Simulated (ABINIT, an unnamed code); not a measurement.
## Cu2WS4 (P-42m): one start, several treatments of the self-energy

How much does the gap of Cu2WS4 (P-42m) depend on the approximation to the self-energy?

Calculated with ABINIT 10.8.3; LDA and many-body steps on it, plane waves.

Report form: the programs' logs are mostly left out.

In doubt: a PseudoDojo file used here is known to give poor structures and forces, which bears on pressures, cells, forces and phonons.

### Step 1. Set-up

Symmetry: P-42m, No. 111, tetragonal system. The conventional cell has a = 5.414 Å, b = 5.414 Å, c = 5.484 Å, α = 90.00°, β = 90.00°, γ = 90.00°. Nearest to Cu lie 4 S at 2.31 Å. Nearest to W lie 4 S at 2.23 Å. Nearest to S lie 1 W at 2.23 Å and 2 Cu at 2.31 Å. Farther neighbours and most contacts between anions are not listed.

Coordinates:

```cif
data_structure
_symmetry_space_group_name_H-M 'P-42m'
_symmetry_Int_Tables_number 111
_cell_length_a 5.4140
_cell_length_b 5.4140
_cell_length_c 5.4839
_cell_angle_alpha 90.000
_cell_angle_beta 90.000
_cell_angle_gamma 90.000
_cell_volume 160.74
loop_
_atom_site_label
_atom_site_type_symbol
_atom_site_symmetry_multiplicity
_atom_site_Wyckoff_symbol
_atom_site_fract_x
_atom_site_fract_y
_atom_site_fract_z
_atom_site_occupancy
Cu1 Cu 2 e 0.00000 0.50000 0.00000 1
W1 W 1 a 0.00000 0.00000 0.00000 1
S1 S 4 n 0.23815 0.76185 0.23519 1
```

The cell and positions are those that the Materials Project relaxed with its own functionals (PBE, PBE+U or r2SCAN), kept fixed. Spin-orbit coupling is left out unless a step names it.

### Step 2. Empty states on the mesh, 2×2×2 mesh, 403 bands

This step: ABINIT 10.8.3; DFT, LDA, plane waves, norm-conserving pseudopotentials.

The sums over transitions need many empty states on a uniform mesh; this step solves for them.

run.abi

```
acell 3*1.0 Angstrom
rprim 
  5.414008660000 0.000000000000 0.000000000000
  0.000000000000 5.414008660000 0.000000000000
  0.000000000000 0.000000000000 5.483928590000
ntypat 3
znucl 29 74 16
natom 7
typat 1 1 2 3 3 3 3
xred 
  0.000000000000 0.500000000000 0.000000000000
  0.500000000000 0.000000000000 0.000000000000
  0.000000000000 0.000000000000 0.000000000000
  0.238152940000 0.761847060000 0.235190380000
  0.761847060000 0.761847060000 0.764809620000
  0.238152940000 0.238152940000 0.764809620000
  0.761847060000 0.238152940000 0.235190380000
pp_dirpath "pseudos"
pseudos "Cu.upf, W.upf, S.upf"
ecut 38
ngkpt 2 2 2
nshiftk 1
shiftk 0 0 0
kptopt 1
chksymbreak 0
iscf -2
irdden 1
istwfk *1
nband 403
nbdbuf 36
tolwfr 1e-09
nstep 60
prtvol 0
indata_prefix "in"
outdata_prefix "out"
tmpdata_prefix "tmp"
```

Run with:

```
$ OMP_NUM_THREADS=1 mpirun -n 4 abinit run.abi > log
```

It took 13 min on 4 MPI ranks of Intel Xeon 6975P-C (Granite Rapids), shared host; peak memory 0.88 GiB; 51 min of CPU time.

Numbers from this step:

| Quantity | Value |
| --- | --- |
| gap | 1.373 eV |
| k of the valence top | 0.5, 0.5, 0.5 |
| k of the conduction bottom | 0.5, 0, 0 |
| least direct gap | 1.735 eV |
| k points computed | 6 |
| lowest point of the top converged band, above the valence top | 85.3806 eV |

On this mesh the gap is 1.373 eV.

The density comes from a self-consistent run that is not shown.

### Step 3. Screening, 2×2×2 mesh, 172 bands, screening to 141.5 eV

The RPA dielectric matrix is built and inverted for each q.

This step: RPA screening on LDA, plane waves, norm-conserving pseudopotentials.

run.abi, as its differences from that of step 2:

```diff
@@ -25,10 +25,11 @@
 chksymbreak 0
-iscf -2
-irdden 1
 istwfk *1
-nband 403
-nbdbuf 36
-tolwfr 1e-09
-nstep 60
-prtvol 0
+occopt 1
+irdwfk 1
+optdriver 3
+nband 172
+ecuteps 5.2
+inclvkb 2
+awtr 1
+symchi 1
 indata_prefix "in"
```

It took 2.9 min on 4 MPI ranks; peak memory 3 GiB; 11 min of CPU time.

This step gave:

| Quantity | Value |
| --- | --- |
| ε∞ with local fields, on this mesh, along the program's q direction | 4.943 |
| the same without local fields | 7.364 |
| plasma frequency | 25.53 eV |
| plane waves in the screening matrix | 619 |

Local fields lower ε∞ by 33 %. On a Γ-centred mesh this coarse the value itself is usually too large, while a short band sum pulls it down.

### Step 4. G0W0, Godby-Needs plasmon pole

The self-energy is evaluated for the states that the input lists, and the levels follow from it, in one-shot runs by the linearised quasiparticle equation.

This step: G0W0 on LDA, plane waves, norm-conserving pseudopotentials.

run.abi, as its differences from that of step 3:

```diff
@@ -28,8 +28,19 @@
 irdwfk 1
-optdriver 3
+optdriver 4
 nband 172
+gwcalctyp 0
+ecutsigx 38
+symsigma 1
+nkptgw 3
+kptgw 
+  0.5000000000 0.5000000000 0.5000000000
+  0.5000000000 0.0000000000 0.0000000000
+  0.0000000000 0.0000000000 0.0000000000
+bdgw 
+  36 40
+  37 40
+  36 40
 ecuteps 5.2
-inclvkb 2
-awtr 1
-symchi 1
+irdscr 1
+ppmodel 1
 indata_prefix "in"
```

Run time: 55 s. Hardware: 4 MPI ranks; peak memory 2.2 GiB.

Numbers from this step:

```
G0W0 gap on the points computed              : 2.716 eV
starting gap on the mesh                     : 1.373 eV
k of the valence top                         : 0.5, 0.5, 0.5
k of the conduction bottom                   : 0.5, 0, 0
Z at the valence top                         : 0.753
Z at the conduction bottom                   : 0.785
least direct G0W0 gap on the computed points : 3.164 eV
```

The gap on the mesh goes from 1.37 eV to 2.72 eV, a correction of +1.34 eV.

### Step 5. G0W0, Engel-Farid plasmon pole

run.abi, as its differences from that of step 4:

```diff
@@ -44,3 +44,3 @@
 irdscr 1
-ppmodel 1
+ppmodel 4
 indata_prefix "in"
```

Wall time 28 s (4 MPI ranks); peak memory 2 GiB.

Numbers from this step:

```
G0W0 gap on the points computed              : 2.75 eV
starting gap on the mesh                     : 1.373 eV
k of the valence top                         : 0.5, 0.5, 0.5
k of the conduction bottom                   : 0.5, 0, 0
Z at the valence top                         : 0.778
Z at the conduction bottom                   : 0.801
least direct G0W0 gap on the computed points : 3.23 eV
```

Against G0W0 in ABINIT (2×2×2 mesh, 172 bands, screening to 141.5 eV, Godby-Needs plasmon pole), the gap moves by +0.034 eV.

### Step 6. G0W0, Hybertsen-Louie plasmon pole

run.abi, as its differences from that of step 5:

```diff
@@ -44,3 +44,3 @@
 irdscr 1
-ppmodel 4
+ppmodel 2
 indata_prefix "in"
```

It took 53 s on 4 MPI ranks; peak memory 2.1 GiB; 3.5 min of CPU time.

This step gave:

| Item | Value |
| --- | --- |
| G0W0 gap on the points computed | 2.981 eV |
| starting gap on the mesh | 1.373 eV |
| k of the valence top | 0.5, 0.5, 0.5 |
| k of the conduction bottom | 0.5, 0, 0 |
| least direct G0W0 gap on the computed points | 3.443 eV |

Against G0W0 in ABINIT (2×2×2 mesh, 172 bands, screening to 141.5 eV, Godby-Needs plasmon pole), the gap moves by +0.265 eV.

### Step 7. One-shot Hartree-Fock

This step: one-shot Hartree-Fock on LDA, plane waves, norm-conserving pseudopotentials.

run.abi, as its differences from that of step 6:

```diff
@@ -29,4 +29,4 @@
 optdriver 4
-nband 172
-gwcalctyp 0
+nband 42
+gwcalctyp 5
 ecutsigx 38
@@ -42,5 +42,4 @@
   36 40
-ecuteps 5.2
-irdscr 1
-ppmodel 2
+ixc_sigma 40
+fftgw 31
 indata_prefix "in"
```

Run time: 5 s. Hardware: 4 MPI ranks; peak memory 1.4 GiB.

This step gave:

| Item | Value |
| --- | --- |
| quasiparticle gap on the points computed | 9.06 eV |
| starting gap on the mesh | 1.373 eV |
| k of the valence top | 0.5, 0.5, 0.5 |
| k of the conduction bottom | 0.5, 0, 0 |
| least direct quasiparticle gap on the computed points | 9.522 eV |

Against G0W0 in ABINIT (2×2×2 mesh, 172 bands, screening to 141.5 eV, Godby-Needs plasmon pole), the gap moves by +6.344 eV.

### Step 8. Screening, 2×2×2 mesh, 172 bands, screening to 141.5 eV

This step: RPA screening on LDA, plane waves, norm-conserving pseudopotentials.

run.abi, as its differences from that of step 7:

```diff
@@ -28,18 +28,14 @@
 irdwfk 1
-optdriver 4
-nband 42
-gwcalctyp 5
-ecutsigx 38
-symsigma 1
-nkptgw 3
-kptgw 
-  0.5000000000 0.5000000000 0.5000000000
-  0.5000000000 0.0000000000 0.0000000000
-  0.0000000000 0.0000000000 0.0000000000
-bdgw 
-  36 40
-  37 40
-  36 40
-ixc_sigma 40
-fftgw 31
+optdriver 3
+nband 172
+ecuteps 5.2
+inclvkb 2
+awtr 1
+symchi 1
+gwcalctyp 2
+nfreqre 16
+freqremax 40 eV
+nfreqim 8
+spmeth 1
+nomegasf 120
 indata_prefix "in"
```

The job ended after 4.1 min (4 MPI ranks; peak memory 5.7 GiB).

Numbers from this step:

```yaml
eps_infinity_with_local_fields_on_this_mesh_along_the_program_s_q_direction: 5.077
the_same_without_local_fields: 7.680
plasma_frequency: 25.53 eV
plane_waves_in_the_screening_matrix: 619
```

### Step 9. G0W0, contour deformation

This step: G0W0 on LDA, plane waves, norm-conserving pseudopotentials.

run.abi, as its differences from that of step 8:

```diff
@@ -28,14 +28,19 @@
 irdwfk 1
-optdriver 3
+optdriver 4
 nband 172
+gwcalctyp 2
+ecutsigx 38
+symsigma 1
+nkptgw 3
+kptgw 
+  0.5000000000 0.5000000000 0.5000000000
+  0.5000000000 0.0000000000 0.0000000000
+  0.0000000000 0.0000000000 0.0000000000
+bdgw 
+  36 40
+  37 40
+  36 40
 ecuteps 5.2
-inclvkb 2
-awtr 1
-symchi 1
-gwcalctyp 2
-nfreqre 16
-freqremax 40 eV
-nfreqim 8
-spmeth 1
-nomegasf 120
+irdscr 1
+gwmem 01
 indata_prefix "in"
```

Run time: 48 s. Hardware: 4 MPI ranks; peak memory 2.2 GiB.

Numbers from this step:

```
G0W0 gap on the points computed              : 2.649 eV
starting gap on the mesh                     : 1.373 eV
k of the valence top                         : 0.5, 0.5, 0.5
k of the conduction bottom                   : 0.5, 0, 0
least direct G0W0 gap on the computed points : 3.070 eV
```

Against G0W0 in ABINIT (2×2×2 mesh, 172 bands, screening to 141.5 eV, Godby-Needs plasmon pole), the gap moves by −0.067 eV.

### Step 10. Side by side

Times are wall times on 4 MPI ranks of Intel Xeon 6975P-C (Granite Rapids), shared host, good to a factor of about two. A run's time includes the screening step that it read.

| run | mesh | bands | screening cutoff (eV) | DFT gap (eV) | gap on the mesh (eV) | direct (eV) | ε∞ used | time |
| --- | --- | --- | --- | --- | --- | --- | --- | --- |
| G0W0, Godby-Needs plasmon pole | 2×2×2 | 172 | 141.5 | 1.373 | 2.716 | 3.164 | 4.94 | 3.8 min |
| G0W0, Engel-Farid plasmon pole | 2×2×2 | 172 | 141.5 | 1.373 | 2.750 | 3.230 | 4.94 | 3.3 min |
| G0W0, Hybertsen-Louie plasmon pole | 2×2×2 | 172 | 141.5 | 1.373 | 2.981 | 3.443 | 4.94 | 3.7 min |
| one-shot Hartree-Fock | 2×2×2 | - | - | 1.373 | 9.060 | 9.522 | - | 5 s |
| G0W0, contour deformation | 2×2×2 | 172 | 141.5 | 1.373 | 2.649 | 3.070 | 5.08 | 4.9 min |

### Step 11. Outcome

```json
{"G0W0, Godby-Needs plasmon pole": "2.716 eV", "G0W0, Engel-Farid plasmon pole": "2.750 eV", "G0W0, Hybertsen-Louie plasmon pole": "2.981 eV", "one-shot Hartree-Fock": "9.060 eV", "G0W0, contour deformation": "2.649 eV", "known limits": "not at the basis limit; d shell near the gap, gap tends to lie low; no spin-orbit coupling; coarse k mesh"}
```

G0W0, Engel-Farid plasmon pole: +0.034 eV against G0W0, Godby-Needs plasmon pole. G0W0, Hybertsen-Louie plasmon pole: +0.265 eV against G0W0, Godby-Needs plasmon pole. One-shot Hartree-Fock: +6.344 eV against G0W0, Godby-Needs plasmon pole. G0W0, contour deformation: −0.067 eV against G0W0, Godby-Needs plasmon pole. Bare exchange alone opens the gap to 9.06 eV; against G0W0, correlation takes back 6.34 eV. Bands and cutoff are finite, so the gap is not at the basis limit. The miss can reach some tenths of an eV and take either sign; the mesh is an error of its own. In the G0W0 runs levels were corrected at 3 k points alone, so a gap called «on the mesh» is the least over those, and an edge elsewhere would be missed. The 2×2×2 mesh is coarse for this cell, which bears on the long-range parts of exchange and screening. A d shell, filled or nearly so, lies near the gap. One-shot GW converges very slowly in bands there, not always from below, and on a semilocal start the gap tends to come out low; starts rich in exact exchange can overshoot instead. The many-body steps are scalar-relativistic: spin-orbit coupling is not in them.

[Paths, hosts, dates, memory and timing lines, banners, echoed tables and standing remarks are left out of the program output.]

[Logs are printed without paths, hosts, clocks, repeated set-up lines and the standing remarks that a program may print on its own settings, such as how far it seeks lower states.]

[Runs of the session that timed out or met a known fault of the program may be left out.]

[Hosts, paths, dates, database ids (printed as entryN), source tags and the programs' standing remarks are cut or masked in the printed files.]

[G0W0 gaps are taken among the corrected bands and points alone; a level outside them can change the order at an edge.]

[Where the unnamed code stands beside ABINIT at settings called matched, ABINIT's density can come from a denser mesh and the files from another edition; pairs whose starting gaps differed by over 0.03 eV were left out, so agreement reads better than it is.]
